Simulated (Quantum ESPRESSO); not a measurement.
# Bi2O3 (P-3m1): the O K absorption edge, part 3 of 5

How do site, polarisation and core hole shape the O K edge of Bi2O3 (P-3m1)?

Quantum ESPRESSO 7.5; X-ray absorption near-edge structure, plane-wave PAW LDA, one-electron final states by a Lanczos continued fraction.

So far. Step 5 (Spectrum without a core hole, O atom 4): Main maxima below 24 eV (height): 4.3 eV (3.19), 7.1 eV (0.63), 9.7 eV (0.61), 13.1 eV (1.00), 16.2 eV (1.24) and 22.2 eV (0.65). 

## 10. Spectrum with FCH, O atom 3

The Lanczos recursion gives the spectrum without computing empty bands; each polarisation needs a run of its own on the full k mesh. xe0 is set between filled and empty states, and states below it are cut. The file of filecore holds the core orbital, taken from the hole-free data set.

xspectra.in reads:

```
&input_xspectra
   calculation='xanes_dipole', edge='K'
   prefix='x', outdir='tmp', xiabs=2, xe0=11.3501
   xonly_plot=.false., x_save_file='xanes.sav'
   xniter=3000, xcheck_conv=20, xerror=0.005
   xcoordcrys=.false., xepsilon(1)=1, xepsilon(2)=0, xepsilon(3)=0
/
&plot
   xnepoint=413, xemin=-10, xemax=45, terminator=.true., cut_occ_states=.true.
   xgamma=0.4
/
&pseudos
   filecore='../O.wfc'
/
&cut_occ
   cut_desmooth=0.1, cut_stepl=0.05, cut_stepu=0.05, cut_ierror=1e-5
/
4 4 4 0 0 0
```

xspectra_1.in, as its differences from xspectra.in of step 10:

```diff
@@ -5,3 +5,3 @@
    xniter=3000, xcheck_conv=20, xerror=0.005
-   xcoordcrys=.false., xepsilon(1)=1, xepsilon(2)=0, xepsilon(3)=0
+   xcoordcrys=.false., xepsilon(1)=0, xepsilon(2)=0, xepsilon(3)=1
 /
```

Run with:

```bash
> OMP_NUM_THREADS=1 mpirun --oversubscribe --bind-to none -np 4 xspectra.x -nk 4 -in xspectra.in > xspectra.out
```

Log:

```text
     [... banner and references ...]
Reading input_file

     calculation: xanes_dipole

     xepsilon  [cartesian coordinates]:   1.000000   0.000000   0.000000

     xonly_plot: FALSE
        => complete calculation: Lanczos + spectrum plot

     filecore (core-wavefunction file): ../O.wfc

     main plot parameters:
        cut_occ_states: TRUE
        gamma_mode:  constant
        -> using xgamma [eV]:  0.40
        xemin [eV]: -10.00
        xemax [eV]:  45.00
        xnepoint:  413
        xe0 [eV]:  11.350100 (energy zero read in input file)

     WARNING: variable ef_r is obsolete

                      Reading SCF save directory: x.save

     tmp/x.save/

     Exchange-correlation= PZ
                           (   1   1   0   0   0   0   0)

     G-vector sticks info

                           Getting the Fermi energy

     From SCF save directory:
        ehomo [eV]:   10.6925 (highest occupied level)
        elumo [eV]:   12.0077 (lowest occupied level)
        ef    [eV]:   10.6925

     -> ef (in eV) will be written in x_save_file

                           Energy zero of the spectrum

     -> ef will NOT be used as energy zero of the spectrum
       (because xe0 read in input file)

     G-vector sticks info

     bravais-lattice index     =            0
     lattice parameter (alat)  =      12.6130  a.u.
     unit-cell volume          =    1543.1865 (a.u.)^3
     number of atoms/cell      =           15
     number of atomic types    =            3
     number of electrons       =       144.00
     number of Kohn-Sham states=           76
     kinetic-energy cutoff     =      50.0000  Ry
     charge density cutoff     =     510.0000  Ry
     Exchange-correlation= PZ
                           (   1   1   0   0   0   0   0)

     celldm(1)=  12.612973  celldm(2)=   0.000000  celldm(3)=   0.000000
     celldm(4)=   0.000000  celldm(5)=   0.000000  celldm(6)=   0.000000

     crystal axes: (cart. coord. in units of alat)
               a(1) = (  -0.866025   0.500000   0.000000 )
               a(2) = (  -0.866025  -0.500000   0.000000 )
               a(3) = (   0.577350   0.000000   0.888046 )

     reciprocal axes: (cart. coord. in units 2 pi/alat)
               b(1) = ( -0.577350  1.000000  0.375356 )
               b(2) = ( -0.577350 -1.000000  0.375356 )
               b(3) = (  0.000000  0.000000  1.126068 )

     PseudoPot. #1 for Bi:     Pseudo is Projector augmented-wave + core cor, Zval = 15.0

     ../pp/O.lda-n-kjpaw-1sch.UPF
     Pseudo is Projector augmented-wave + core cor, Zval =  7.0
     Shape of augmentation charge: PSQ
     Using radial grid of 1095 points,  4 beta functions with:
                l(1) =   0
                l(2) =   0
                l(3) =   1
                l(4) =   1
     Q(r) pseudized with 0 coefficients

     ../pp/O.lda-n-kjpaw.UPF
     Pseudo is Projector augmented-wave + core cor, Zval =  6.0
     Shape of augmentation charge: PSQ
     Using radial grid of 1095 points,  4 beta functions with:
                l(1) =   0
                l(2) =   0
                l(3) =   1
                l(4) =   1
     Q(r) pseudized with 0 coefficients

     atomic species   valence    mass     pseudopotential
     Bi               15.00     1.00000     Bi( 1.00)
     O0                7.00     1.00000     O ( 1.00)
     O                 6.00     1.00000     O ( 1.00)

      6 Sym. Ops., with inversion, found

   Cartesian axes

     site n.     atom                  positions (alat units)
         1        Bi     tau(   1) = (  -0.8660254  -0.1666667   0.2162548  )
         2        Bi     tau(   2) = (  -0.5773503   0.3333333   0.2162548  )
         3        Bi     tau(   3) = (  -0.2886751  -0.1666667   0.2162548  )
         4        Bi     tau(   4) = (  -0.5773503  -0.3333333   0.6717910  )
         5        Bi     tau(   5) = (  -0.2886751   0.1666667   0.6717910  )
         6        Bi     tau(   6) = (  -0.8660254   0.1666667   0.6717910  )
         7        O0     tau(   7) = (   0.0000000   0.0000000   0.0000000  )
[...]
k(    3) = (   0.0000000   0.0000000   0.5630340), wk =   0.0312500
        k(    4) = (   0.0000000   0.0000000   0.8445510), wk =   0.0312500
        k(    5) = (  -0.1443376  -0.2500000   0.0938390), wk =   0.0312500
[...]
k(   62) = (  -0.8660254   0.0000000   0.8445510), wk =   0.0312500
        k(   63) = (  -0.8660254   0.0000000   1.1260680), wk =   0.0312500
        k(   64) = (  -0.8660254   0.0000000   1.4075851), wk =   0.0312500

     Dense  grid:   300003 G-vectors     FFT dimensions: (  96,  96, 100)

     Smooth grid:    73785 G-vectors     FFT dimensions: (  60,  60,  64)

     The potential is recalculated from file :
     tmp/x.save/charge-density

     Starting wfcs are   90 atomic wfcs
     Checking if some PAW data can be deallocated...

               Reading core wavefunction file for the absorbing atom

     ../O.wfc successfully read

                              Attributing the PAW radii
                     for the absorbing atom [units: Bohr radius]

        PAW proj 1: r_paw(l= 0)= 1.95  (1.5*r_cut)
        PAW proj 2: r_paw(l= 0)= 1.95  (1.5*r_cut)
        PAW proj 3: r_paw(l= 1)= 2.03  (1.5*r_cut)
        PAW proj 4: r_paw(l= 1)= 2.03  (1.5*r_cut)

        NB: The calculation will not necessary use all these r_paw values.
            - For a edge in the electric-dipole approximation,
              only the r_paw(l=1) values are used.
            - For a K edge in the electric-quadrupole approximation,
              only the r_paw(l=2) values are used.

            - For a L2 or L3 edge in the electric-quadrupole approximation,

              all projectors (s, p and d) are used.

                          Starting XANES calculation
                     in the electric dipole approximation

     Method of calculation based on the Lanczos recursion algorithm
        - STEP 1: Construction of a kpoint-dependent Lanczos basis,
          in which the Hamiltonian is tridiagonal (each 'iter'
          corresponds to the calculation of one more Lanczos vector)
        - STEP 2: Calculation of the cross-section as a continued fraction
          averaged over the k-points.

     ... Begin STEP 1 ...

        Radial transition matrix element(s) used in the calculation of the
        initial vector of the Lanczos basis (|tilde{phi}_abs> normalized)
        | For PAW proj. (l=1) #1: radial matrix element =   0.161351071
        | For PAW proj. (l=1) #2: radial matrix element =   0.207521030

NB: the    16 k-point are not all listed below because npool=  4
        |-------------------------------------------------------------
        ! k-point #     1:  ( 0.0000,  0.0000,  0.0000),  0.0312,   1
        |-------------------------------------------------------------
 okvan= T
        |   Norm of the initial Lanczos vector: 0.11106344E+00
        |   Estimated error at iter     20:   1.00557639
        |   Estimated error at iter     40:   0.44291704
        |   Estimated error at iter     60:   0.46310374
        |   Estimated error at iter     80:   0.15622526
        |   Estimated error at iter    100:   0.05157228
[...]
!   => CONVERGED at iter    300 with error=  0.00327415
        |-------------------------------------------------------------
        ! k-point #     2:  ( 0.0000,  0.0000,  0.2815),  0.0312,   1
        |-------------------------------------------------------------
 okvan= T
        |   Norm of the initial Lanczos vector: 0.11105865E+00
[...]
!   => CONVERGED at iter    240 with error=  0.00379000
        |-------------------------------------------------------------
     [... 13 further k-points ...]
        ! k-point #    16:  (-0.4330, -0.7500,  1.1261),  0.0312,   1
        |-------------------------------------------------------------
 okvan= T
        |   Norm of the initial Lanczos vector: 0.11105790E+00
[...]
|   Estimated error at iter    400:   0.00701864
        |   Estimated error at iter    420:   0.00605223
        |   Estimated error at iter    440:   0.00608132
        !   => CONVERGED at iter    460 with error=  0.00424159

     Results of STEP 1 successfully written in x_save_file
     x_save_file name:
     ->  xanes.sav
     x_save_file version:  2

     ... End STEP 1 ...

     ... Begin STEP 2 ...

     The spectrum is calculated using the following parameters:
        xe0 [eV]:   11.3501
        the occupied states are elimintate from the spectrum
        xemin [eV]: -10.00
        xemax [eV]:  45.00
        xnepoint:  413
        constant broadening parameter [eV]:    0.400
        Core level energy [eV]:  -543.1
         (from electron binding energy of neutral atoms in X-ray data booklet)

     Cross-section successfully written in xanes.dat

     ... End STEP 2 ...

                                END JOB XSpectra
```

The job ended after 3.8 min (4 MPI ranks of Intel Xeon Platinum 8488C (Sapphire Rapids), shared host; peak memory 0.38 GiB).

The O K spectrum, O atom 3, full core hole (charged cell) (energy from the lowest empty level; intensity scaled to a mean of 1 over the first 20 eV; the points at xe0, where the cut of filled states can leave a spike, are interpolated; polarised curves are means over the symmetry-equivalent atoms):

| E (eV) | isotropic | ε ⊥ c | ε ∥ c |
| --- | --- | --- | --- |
| -2.0 | 0.06 | 0.06 | 0.06 |
| -1.5 | 0.08 | 0.08 | 0.08 |
| -1.0 | 0.11 | 0.11 | 0.11 |
| -0.5 | 0.16 | 0.15 | 0.17 |
| 0.0 | 0.25 | 0.23 | 0.28 |
| 0.5 | 0.50 | 0.45 | 0.61 |
| 1.0 | 0.94 | 0.89 | 1.05 |
| 1.5 | 1.37 | 1.44 | 1.24 |
| 2.0 | 1.74 | 1.92 | 1.37 |
| 2.5 | 2.36 | 2.60 | 1.89 |
| 3.0 | 2.87 | 2.99 | 2.64 |
| 3.5 | 2.48 | 2.55 | 2.32 |
| 4.0 | 1.98 | 1.70 | 2.54 |
| 4.5 | 1.46 | 1.19 | 2.01 |
| 5.0 | 0.93 | 0.84 | 1.10 |
| 5.5 | 0.46 | 0.43 | 0.53 |
| 6.0 | 0.27 | 0.25 | 0.31 |
| 6.5 | 0.23 | 0.21 | 0.27 |
| 7.0 | 0.28 | 0.24 | 0.35 |
| 7.5 | 0.34 | 0.26 | 0.51 |
| 8.0 | 0.33 | 0.24 | 0.50 |
| 8.5 | 0.23 | 0.20 | 0.30 |
| 9.0 | 0.24 | 0.22 | 0.27 |
| 9.5 | 0.32 | 0.30 | 0.35 |
| 10.0 | 0.44 | 0.39 | 0.54 |
| 10.5 | 0.66 | 0.52 | 0.93 |
| 11.0 | 0.73 | 0.64 | 0.93 |
| 11.5 | 0.88 | 0.77 | 1.10 |
| 12.0 | 1.02 | 0.85 | 1.36 |
| 12.5 | 1.17 | 0.99 | 1.54 |
| 13.0 | 1.37 | 1.20 | 1.70 |
| 13.5 | 1.42 | 1.50 | 1.26 |
| 14.0 | 1.36 | 1.60 | 0.89 |
| 14.5 | 1.41 | 1.72 | 0.79 |
| 15.0 | 1.46 | 1.80 | 0.78 |
| 15.5 | 1.21 | 1.48 | 0.68 |
| 16.0 | 1.00 | 1.24 | 0.50 |
| 16.5 | 0.90 | 1.14 | 0.43 |
| 17.0 | 0.82 | 1.01 | 0.45 |
| 17.5 | 0.84 | 1.02 | 0.50 |
| 18.0 | 0.92 | 1.03 | 0.71 |
| 18.5 | 0.83 | 0.73 | 1.03 |
| 19.0 | 0.79 | 0.63 | 1.10 |
| 19.5 | 0.89 | 0.73 | 1.20 |
| 20.0 | 0.93 | 0.74 | 1.32 |
| 20.5 | 0.97 | 0.82 | 1.26 |
| 21.0 | 1.13 | 1.16 | 1.06 |
| 21.5 | 1.04 | 1.13 | 0.85 |
| 22.0 | 0.85 | 0.85 | 0.86 |
| 22.5 | 0.76 | 0.72 | 0.84 |
| 23.0 | 0.73 | 0.71 | 0.78 |
| 23.5 | 0.85 | 0.85 | 0.86 |
| 24.0 | 1.04 | 1.00 | 1.11 |
| 24.5 | 1.28 | 1.11 | 1.63 |
| 25.0 | 1.51 | 1.22 | 2.09 |
| 25.5 | 1.24 | 1.03 | 1.66 |
| 26.0 | 0.89 | 0.83 | 1.00 |
| 26.5 | 0.56 | 0.57 | 0.53 |
| 27.0 | 0.43 | 0.47 | 0.35 |
| 27.5 | 0.43 | 0.48 | 0.33 |
| 28.0 | 0.49 | 0.55 | 0.37 |
| 28.5 | 0.60 | 0.67 | 0.45 |
| 29.0 | 0.63 | 0.68 | 0.54 |
| 29.5 | 0.61 | 0.60 | 0.63 |
| 30.0 | 0.59 | 0.55 | 0.66 |
| 30.5 | 0.62 | 0.59 | 0.70 |
| 31.0 | 0.71 | 0.62 | 0.88 |
| 31.5 | 0.78 | 0.66 | 1.03 |
| 32.0 | 0.72 | 0.71 | 0.72 |

Main maxima below 24 eV (height): 3.0 eV (2.88), 7.6 eV (0.35), 13.5 eV (1.42), 14.8 eV (1.48), 17.9 eV (0.92) and 21.1 eV (1.14). 

The hole costs E(hole) − E(ground) = 520.60 eV, and the lowest empty level of the hole cell lies at 12.01 eV, which puts the zero at 532.61 eV. One term is added: -8.83 eV, since the hole is spin-paired here and a spin-polarised one costs that much less in the free atom (computed apart). The photon energy is then 523.78 eV. The functional and the charged cell's background leave an error in such absolute values: in the free atom LDA prices this hole 4.1 eV below PBE (computed apart), and PBE is itself good to a few eV.

## 11. Another broadening

The final state's lifetime shortens with energy, so measured features broaden above the edge; the saved Lanczos coefficients are redrawn with a width that grows.

xspectra_plot.in reads:

```
&input_xspectra
   calculation='xanes_dipole', edge='K'
   prefix='x', outdir='tmp', xiabs=2, xe0=11.3501
   xonly_plot=.true., x_save_file='xanes.sav'
   xniter=3000, xcheck_conv=20, xerror=0.005
   xcoordcrys=.false., xepsilon(1)=1, xepsilon(2)=0, xepsilon(3)=0
/
&plot
   xnepoint=413, xemin=-10, xemax=45, terminator=.true., cut_occ_states=.true.
   gamma_mode='variable', gamma_energy(1)=4, gamma_energy(2)=25, gamma_value(1)=0.3, gamma_value(2)=2.5
/
&pseudos
   filecore='../O.wfc'
/
&cut_occ
   cut_desmooth=0.1, cut_stepl=0.05, cut_stepu=0.05, cut_ierror=1e-5
/
4 4 4 0 0 0
```

Run with:

```bash
> OMP_NUM_THREADS=1 xspectra.x -in xspectra_plot.in > xspectra_plot.out
```

Log:

```text
     [... banner and references ...]
Reading input_file
     -------------------------------------------------------------------------

     calculation: xanes_dipole

     xonly_plot: TRUE
        => only the spectrum plot

     main plot parameters:
        cut_occ_states: TRUE
        gamma_mode:  variable
        -> first, constant up to point ( 4.00, 0.30) [eV]
        -> then, linear up to point (25.00, 2.50) [eV]
        -> finally, constant up to xemax
        xemin [eV]: -10.00
        xemax [eV]:  45.00
        xnepoint:  413
[...]
xemin [eV]: -10.00
        xemax [eV]:  45.00
        xnepoint:  413
        energy-dependent broadening parameter:
         -> first, constant up to point ( 4.00, 0.30) [eV]
         -> then, linear up to point (25.00, 2.50) [eV]
         -> finally, constant up to xemax
        Core level energy [eV]:  -543.1
         (from electron binding energy of neutral atoms in X-ray data booklet)

     Cross-section successfully written in xanes.dat

     -------------------------------------------------------------------------
                                END JOB XSpectra
     -------------------------------------------------------------------------
[key lines of the parts left out:]
Fermi level [eV]:  10.6925
```

Run time: 3.1 s. Hardware: 1 MPI rank; peak memory 0.05 GiB.

With a Lorentzian half width 0.3 eV up to 4 eV, rising linearly to 2.5 eV at 25 eV (counted from xe0, 0.7 eV below the zero used here), the maxima are 3.0 eV (3.17) and 14.0 eV (1.17).

## 12. Spectrum with FCH, other settings, O atom 3

Another set-up is tried: k mesh from sound to 1×1×1.

Changes to xspectra.in since step 10:

```diff
@@ -17,2 +17,2 @@
 /
-4 4 4 0 0 0
+1 1 1 0 0 0
```

Run with:

```bash
> OMP_NUM_THREADS=1 mpirun --oversubscribe --bind-to none -np 4 xspectra.x -in xspectra.in > xspectra.out
```

Log:

```text
     [... banner and references ...]
Reading input_file

     calculation: xanes_dipole

     xepsilon  [cartesian coordinates]:   1.000000   0.000000   0.000000

     xonly_plot: FALSE
        => complete calculation: Lanczos + spectrum plot

     filecore (core-wavefunction file): ../O.wfc

     main plot parameters:
        cut_occ_states: TRUE
        gamma_mode:  constant
        -> using xgamma [eV]:  0.40
        xemin [eV]: -10.00
        xemax [eV]:  45.00
        xnepoint:  413
        xe0 [eV]:  11.350100 (energy zero read in input file)

[...]
Results of STEP 1 successfully written in x_save_file
     x_save_file name:
     ->  xanes.sav
     x_save_file version:  2

     ... End STEP 1 ...

     ... Begin STEP 2 ...

     The spectrum is calculated using the following parameters:
        xe0 [eV]:   11.3501
        the occupied states are elimintate from the spectrum
        xemin [eV]: -10.00
        xemax [eV]:  45.00
        xnepoint:  413
        constant broadening parameter [eV]:    0.400
        Core level energy [eV]:  -543.1
         (from electron binding energy of neutral atoms in X-ray data booklet)

     Cross-section successfully written in xanes.dat

     ... End STEP 2 ...

                                END JOB XSpectra
```

The job ended after 9.3 s (4 MPI ranks; peak memory 0.29 GiB).

The run finished. A setting was moved off its sound value on purpose, so it serves as a test and not as the result.

The fault put into the input: the spectrum is summed over the zone centre alone.

Against the first run the r.m.s. difference is 61 %. The highest intensity below 16 eV goes from 3.0 eV (2.88) to 2.2 eV (5.05).

| E (eV) | first run | this run |
| --- | --- | --- |
| -2.0 | 0.06 | 0.07 |
| -0.5 | 0.16 | 0.14 |
| 1.0 | 0.94 | 0.59 |
| 2.5 | 2.36 | 3.02 |
| 4.0 | 1.98 | 2.39 |
| 5.5 | 0.46 | 0.29 |
| 7.0 | 0.28 | 0.46 |
| 8.5 | 0.23 | 0.23 |
| 10.0 | 0.44 | 0.50 |
| 11.5 | 0.88 | 0.35 |
| 13.0 | 1.37 | 1.98 |
| 14.5 | 1.41 | 1.64 |
| 16.0 | 1.00 | 0.62 |
| 17.5 | 0.84 | 0.81 |
| 19.0 | 0.79 | 0.24 |
| 20.5 | 0.97 | 1.27 |
| 22.0 | 0.85 | 0.71 |
| 23.5 | 0.85 | 0.51 |
| 25.0 | 1.51 | 1.58 |
| 26.5 | 0.56 | 1.08 |
| 28.0 | 0.49 | 0.58 |
| 29.5 | 0.61 | 0.46 |
| 31.0 | 0.71 | 0.76 |

## 13. Supercell with FCH, O atom 4

The holes are 6.7 Å apart. The excited electron is left out and a uniform background balances the charge.

scf.in reads:

```
&control
   calculation='scf', prefix='x', pseudo_dir='../pp', outdir='tmp', tprnfor=.true.
/
&system
   ibrav=0, nat=15, ntyp=3, nbnd=76
   ecutwfc=50, ecutrho=510
   occupations='fixed'
   tot_charge=1
/
&electrons
   conv_thr=1.5e-07, electron_maxstep=120
   mixing_beta=0.5
/
ATOMIC_SPECIES
Bi 1.0 Bi.lda-dn-kjpaw.UPF
O 1.0 O.lda-n-kjpaw.UPF
O0 1.0 O.lda-n-kjpaw-1sch.UPF
CELL_PARAMETERS angstrom
  -5.78028475 3.33724896 0.00000000
  -5.78028475 -3.33724896 0.00000000
  3.85352317 0.00000000 5.92725986
ATOMIC_POSITIONS crystal
Bi   0.41450588 0.74783922 0.24351765
Bi   0.74783922 0.08117255 0.24351765
Bi   0.08117255 0.41450588 0.24351765
Bi   0.25216078 0.91882745 0.75648235
Bi   0.58549412 0.25216078 0.75648235
Bi   0.91882745 0.58549412 0.75648235
O    0.00000000 0.00000000 0.00000000
O    0.33333333 0.33333333 0.00000000
O    0.66666667 0.66666667 0.00000000
O0   0.54383957 0.87717290 0.63151871
O    0.87717290 0.21050624 0.63151871
O    0.21050624 0.54383957 0.63151871
O    0.12282710 0.78949376 0.36848129
O    0.45616043 0.12282710 0.36848129
O    0.78949376 0.45616043 0.36848129
K_POINTS automatic
4 4 4 0 0 0
```

Run with:

```bash
> OMP_NUM_THREADS=1 mpirun --oversubscribe --bind-to none -np 4 pw.x -nk 4 -in scf.in > scf.out
```

Log:

```text
     [... banner and references ...]
[banner, memory and clock lines left out]
using ibrav=0 with symmetry is DISCOURAGED, use correct ibrav instead

     G-vector sticks info

     bravais-lattice index     =            0
     lattice parameter (alat)  =      12.6130  a.u.
     unit-cell volume          =    1543.1865 (a.u.)^3
     number of atoms/cell      =           15
     number of atomic types    =            3
     number of electrons       =       144.00
[...]
Forces acting on atoms (cartesian axes, Ry/au):

     atom    1 type  1   force =    -0.00000000    0.00000000   -0.07316392
     atom    2 type  1   force =    -0.00000000   -0.00000000    0.00845724
     atom    3 type  1   force =     0.00000000    0.00000000    0.00027646
[...]
atom   14 type  2   force =     0.01292161    0.00976259    0.01039686
     atom   15 type  2   force =     0.00199385   -0.01607174    0.01039686

     Total force =     0.158698     Total SCF correction =     0.000648

     XML data file, charge density, pseudopotentials, collected wavefunctions
[key lines of the parts left out:]
!    total energy              =   -5679.49400690 Ry
convergence has been achieved in  16 iterations
```

Elapsed: 2.1 min, on 4 MPI ranks; peak memory 0.49 GiB; 8.3 min of CPU time.

Energy with the hole: -3531247.950 eV, cores included.

(Continued in part 4 of 5.)

[Banner, clock and machine lines of the logs are left out without a mark of their own.]

[Logs are printed without paths, hosts, clocks, repeated set-up lines and the standing remarks that a program may print on its own settings, such as how far it seeks lower states.]

[Hosts, paths, dates, database ids (printed as entryN), source tags and the programs' standing remarks are cut or masked in the printed files.]

[Lists of maxima count a maximum above −3 eV only where it reaches 4 % of the highest in the window and stands out from its surroundings by 2 % of it (1.5 % where it reaches 55 %); shoulders and weaker maxima are passed over, and of the rest the first, up to two pre-edge ones and the few strongest are named.]
